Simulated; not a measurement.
**The false plateau in GW convergence: TiO2 (I4/m)**

Can the band sum of G0W0 be converged at a fixed screening cutoff? A test on TiO2 (I4/m).

Method: G0W0 on LDA, plane waves, PAW; PAW set soft_1.

This is a report of a sequence of runs, with most program output left out.

### 1. The structure

Symmetry: I4/m, No. 87, tetragonal system. The conventional cell has a = 8.702 Å, b = 8.702 Å, c = 3.775 Å, α = 90.00°, β = 90.00°, γ = 90.00°. Nearest to Ti lie 6 O at 1.80 to 2.26 Å. Nearest to O lie 4 Ti at 1.95 to 2.26 Å. Nearest to O lie 2 Ti at 1.80 to 1.81 Å. Farther neighbours and most contacts between anions are not listed.

Coordinates:

```cif
data_structure
_symmetry_space_group_name_H-M 'I4/m'
_symmetry_Int_Tables_number 87
_cell_length_a 8.7015
_cell_length_b 8.7015
_cell_length_c 3.7751
_cell_angle_alpha 90.000
_cell_angle_beta 90.000
_cell_angle_gamma 90.000
_cell_volume 285.84
loop_
_atom_site_label
_atom_site_type_symbol
_atom_site_symmetry_multiplicity
_atom_site_Wyckoff_symbol
_atom_site_fract_x
_atom_site_fract_y
_atom_site_fract_z
_atom_site_occupancy
Ti1 Ti 8 h 0.50286 0.20772 0.50000 1
O1 O 8 h 0.65078 0.00114 0.50000 1
O2 O 8 h 0.34040 0.33834 0.50000 1
```

The cell and positions are those that the Materials Project relaxed with its own functionals (PBE, PBE+U or r2SCAN), kept fixed. This is not the form that TiO2 usually takes at ambient conditions.

### 2. 114 empty bands, screening to 50 eV

Now the one-shot GW correction: screening in the RPA, then the self-energy of the levels asked for. This step takes PAW set soft_1 files.

Input file input.yaml:

```yaml
crystal:
  lattice:
    - [-4.3507577183, 4.3507577183, 1.8875555959]
    - [4.3507577183, -4.3507577183, 1.8875555959]
    - [4.3507577183, 4.3507577183, -1.8875555959]
  atoms:
    - { symbol: Ti, position: [0.2922817, 0.00285525, 0.29513695] }
    - { symbol: Ti, position: [0.00285525, 0.7077183, 0.71057354] }
    - { symbol: Ti, position: [0.99714475, 0.2922817, 0.28942646] }
    - { symbol: Ti, position: [0.7077183, 0.99714475, 0.70486305] }
    - { symbol: O, position: [0.49886382, 0.15078472, 0.64964854] }
    - { symbol: O, position: [0.16166201, 0.8403974, 0.00205942] }
    - { symbol: O, position: [0.15078471, 0.50113618, 0.65192089] }
    - { symbol: O, position: [0.15960259, 0.16166201, 0.32126461] }
    - { symbol: O, position: [0.8403974, 0.83833799, 0.67873539] }
    - { symbol: O, position: [0.84921528, 0.49886382, 0.34807911] }
    - { symbol: O, position: [0.83833799, 0.15960259, 0.99794058] }
    - { symbol: O, position: [0.50113618, 0.84921529, 0.35035146] }
kpoints:
  mp_grid: { grid: [4, 4, 4] }
hamiltonian:
  xc: lda
  pseudopotentials: { kind: paw, paw: { folder: soft_1 }, xc_functional: pbe }
scf:
  occupations: { method: fixed }
gw:
  n_empty_bands: 114
  ecut_chi: 50
  qp_bands: [v4, c4]
  qp_kpoints: band_edges
  screening: { model: contour_deformation }
```

Command:

```bash
> dft run input.yaml --threads 2 --pin off --max-ram 92160MiB --backend cuda --events-out ev --progress --plain --runs-dir out --devices 1 --max-vram 13GiB
```

It took 16 s on 1 × NVIDIA H100 80GB HBM3 (shared by 6 runs) with 2 threads of AMD EPYC 7R13 (Zen 3), shared host; peak memory 1.2 GiB.

This step gave:

```
bands summed                                 : 162
RPA ε∞ on this mesh (eigenvalues)            : 6.281, 6.281, 6.307
plane waves in the screening matrix          : 111
q-points in the mesh                         : 64
G0W0 gap on the mesh                         : 3.432 eV
k of the valence top                         : -0.5, -0.5, -0.5
k of the conduction bottom                   : 0, 0, 0
starting gap on the mesh                     : 1.526 eV
Z at the valence top                         : 0.7261
Z at the conduction bottom                   : 0.7490
least direct G0W0 gap on the computed points : 4.232 eV
```

The gap on the mesh goes from 1.53 eV to 3.43 eV, a correction of +1.91 eV. Between the two edge states, bare exchange in place of the xc potential would open the gap by 12.44 eV, and correlation takes back 10.54 eV.

### 3. 596 empty bands, screening to 50 eV

input.yaml: that of step 2 with these lines changed.

```diff
@@ -26,3 +26,3 @@
 gw:
-  n_empty_bands: 114
+  n_empty_bands: 596
   ecut_chi: 50
```

The job ended after 85 s (1 × NVIDIA H100 80GB HBM3 (shared by 6 runs) with 2 threads; peak memory 1.9 GiB).

Numbers from this step:

| Property | Result |
| --- | --- |
| bands summed | 644 |
| RPA ε∞ on this mesh (eigenvalues) | 6.299, 6.299, 6.322 |
| plane waves in the screening matrix | 111 |
| G0W0 gap on the mesh | 3.335 eV |
| k of the valence top | -0.5, -0.5, -0.5 |
| k of the conduction bottom | 0, 0, 0 |
| starting gap on the mesh | 1.526 eV |
| least direct G0W0 gap on the computed points | 4.125 eV |

Against the run with 4×4×4 mesh, 114 empty bands, screening to 50 eV, PAW set soft_1 files, the gap moves by −0.10 eV.

### 4. 324 empty bands, screening to 100 eV

Bands and screening cutoff are moved together, since each hides the error of the other.

input.yaml: that of step 3 with these lines changed.

```diff
@@ -26,4 +26,4 @@
 gw:
-  n_empty_bands: 596
-  ecut_chi: 50
+  n_empty_bands: 324
+  ecut_chi: 100
   qp_bands: [v4, c4]
```

The job ended after 33 s (1 × NVIDIA H100 80GB HBM3 (shared by 6 runs) with 2 threads; peak memory 1.6 GiB).

The G0W0 gap on the mesh is 3.220 eV.

### 5. 1686 empty bands, screening to 100 eV

input.yaml: that of step 4 with these lines changed.

```diff
@@ -26,3 +26,3 @@
 gw:
-  n_empty_bands: 324
+  n_empty_bands: 1686
   ecut_chi: 100
```

Run time: 4.5 min. Hardware: 1 × NVIDIA H100 80GB HBM3 (shared by 6 runs) with 2 threads; peak memory 4.6 GiB.

The G0W0 gap on the mesh is 3.184 eV.

### 6. 114 empty bands, screening to 150 eV

input.yaml: that of step 5 with these lines changed.

```diff
@@ -26,4 +26,4 @@
 gw:
-  n_empty_bands: 1686
-  ecut_chi: 100
+  n_empty_bands: 114
+  ecut_chi: 150
   qp_bands: [v4, c4]
```

Run time: 28 s. Hardware: 1 × NVIDIA H100 80GB HBM3 (shared by 6 runs) with 2 threads; peak memory 1.8 GiB; 41 s of CPU time.

The G0W0 gap on the mesh is 3.310 eV.

### 7. 596 empty bands, screening to 150 eV

input.yaml: that of step 6 with these lines changed.

```diff
@@ -26,3 +26,3 @@
 gw:
-  n_empty_bands: 114
+  n_empty_bands: 596
   ecut_chi: 150
```

It took 51 s on 1 × NVIDIA H100 80GB HBM3 (shared by 6 runs) with 2 threads; peak memory 2.4 GiB.

The G0W0 gap on the mesh is 3.237 eV.

### 8. 1058 empty bands, screening to 220 eV

input.yaml: that of step 7 with these lines changed.

```diff
@@ -26,4 +26,4 @@
 gw:
-  n_empty_bands: 596
-  ecut_chi: 150
+  n_empty_bands: 1058
+  ecut_chi: 220
   qp_bands: [v4, c4]
```

Wall time 2.1 min (1 × NVIDIA H100 80GB HBM3 (shared by 6 runs) with 2 threads); peak memory 4.3 GiB; 3.7 min of CPU time.

The G0W0 gap on the mesh is 3.286 eV.

### 9. 324 empty bands, screening to 300 eV

input.yaml: that of step 8 with these lines changed.

```diff
@@ -26,4 +26,4 @@
 gw:
-  n_empty_bands: 1058
-  ecut_chi: 220
+  n_empty_bands: 324
+  ecut_chi: 300
   qp_bands: [v4, c4]
```

Wall time 68 s (1 × NVIDIA H100 80GB HBM3 (shared by 6 runs) with 2 threads); peak memory 6.8 GiB.

The G0W0 gap on the mesh is 3.257 eV.

### 10. The grid

Start LDA, 4×4×4 mesh. Times are wall times on 1 × NVIDIA H100 80GB HBM3 (shared by 6 runs) with 2 threads of AMD EPYC 7R13 (Zen 3), shared host, good to a factor of about two.

| cutoff (eV) | plane waves at q = 0 | bands summed | gap (eV) | Σc valence (eV) | Σc conduction (eV) | time |
| --- | --- | --- | --- | --- | --- | --- |
| 50 | 111 | 162 | 3.432 | 4.72 | -5.81 | 16 s |
| 50 | 111 | 644 | 3.335 | 4.51 | -6.13 | 85 s |
| 100 | 331 | 372 | 3.220 | 4.51 | -6.24 | 33 s |
| 100 | 331 | 1734 | 3.184 | 4.34 | -6.44 | 4.5 min |
| 150 | 611 | 162 | 3.310 | 4.84 | -5.81 | 28 s |
| 150 | 611 | 644 | 3.237 | 4.32 | -6.42 | 51 s |
| 220 | 1045 | 1106 | 3.286 | 4.16 | -6.52 | 2.1 min |
| 300 | 1693 | 372 | 3.257 | 4.49 | -6.22 | 68 s |

### 11. Outcome

* 162 bands, 50 eV: 3.432 eV
* 644 bands, 50 eV: 3.335 eV
* 372 bands, 100 eV: 3.220 eV
* 1734 bands, 100 eV: 3.184 eV
* 162 bands, 150 eV: 3.310 eV
* 644 bands, 150 eV: 3.237 eV
* 1106 bands, 220 eV: 3.286 eV
* 372 bands, 300 eV: 3.257 eV
* estimated limit along the diagonal: 3.35 eV
* mesh and start: 4×4×4, LDA

**Reading.** At 50 eV, going from 162 to 644 bands moves the gap by −0.10 eV. At 100 eV, going from 372 to 1734 bands moves the gap by −0.04 eV. At 150 eV, going from 162 to 644 bands moves the gap by −0.07 eV. At 162 bands, raising the cutoff from 50 to 150 eV moves it by −0.12 eV. At 644 bands, raising the cutoff from 50 to 150 eV moves it by −0.10 eV. At 372 bands, raising the cutoff from 100 to 300 eV moves it by +0.04 eV. Along the diagonal, where both rise together, the two highest rungs point to 3.35 eV. Gaps are over the mesh's points; an edge off the mesh would be missed. A low cutoff hides what high bands add, so a band series at one cutoff can look settled before the gap is.

[Paths, hosts, dates, memory and timing lines, banners, echoed tables and standing remarks are left out of the program output.]

[Logs are printed without paths, hosts, clocks, repeated set-up lines and the standing remarks that a program may print on its own settings, such as how far it seeks lower states.]

[Runs of the session that timed out or met a known fault of the program may be left out.]

[Cells called generated may have been cut or substituted from an entry of the Crystallography Open Database or the Materials Project.]

[Hosts, paths, dates, database ids (printed as entryN), source tags and the programs' standing remarks are cut or masked in the printed files.]
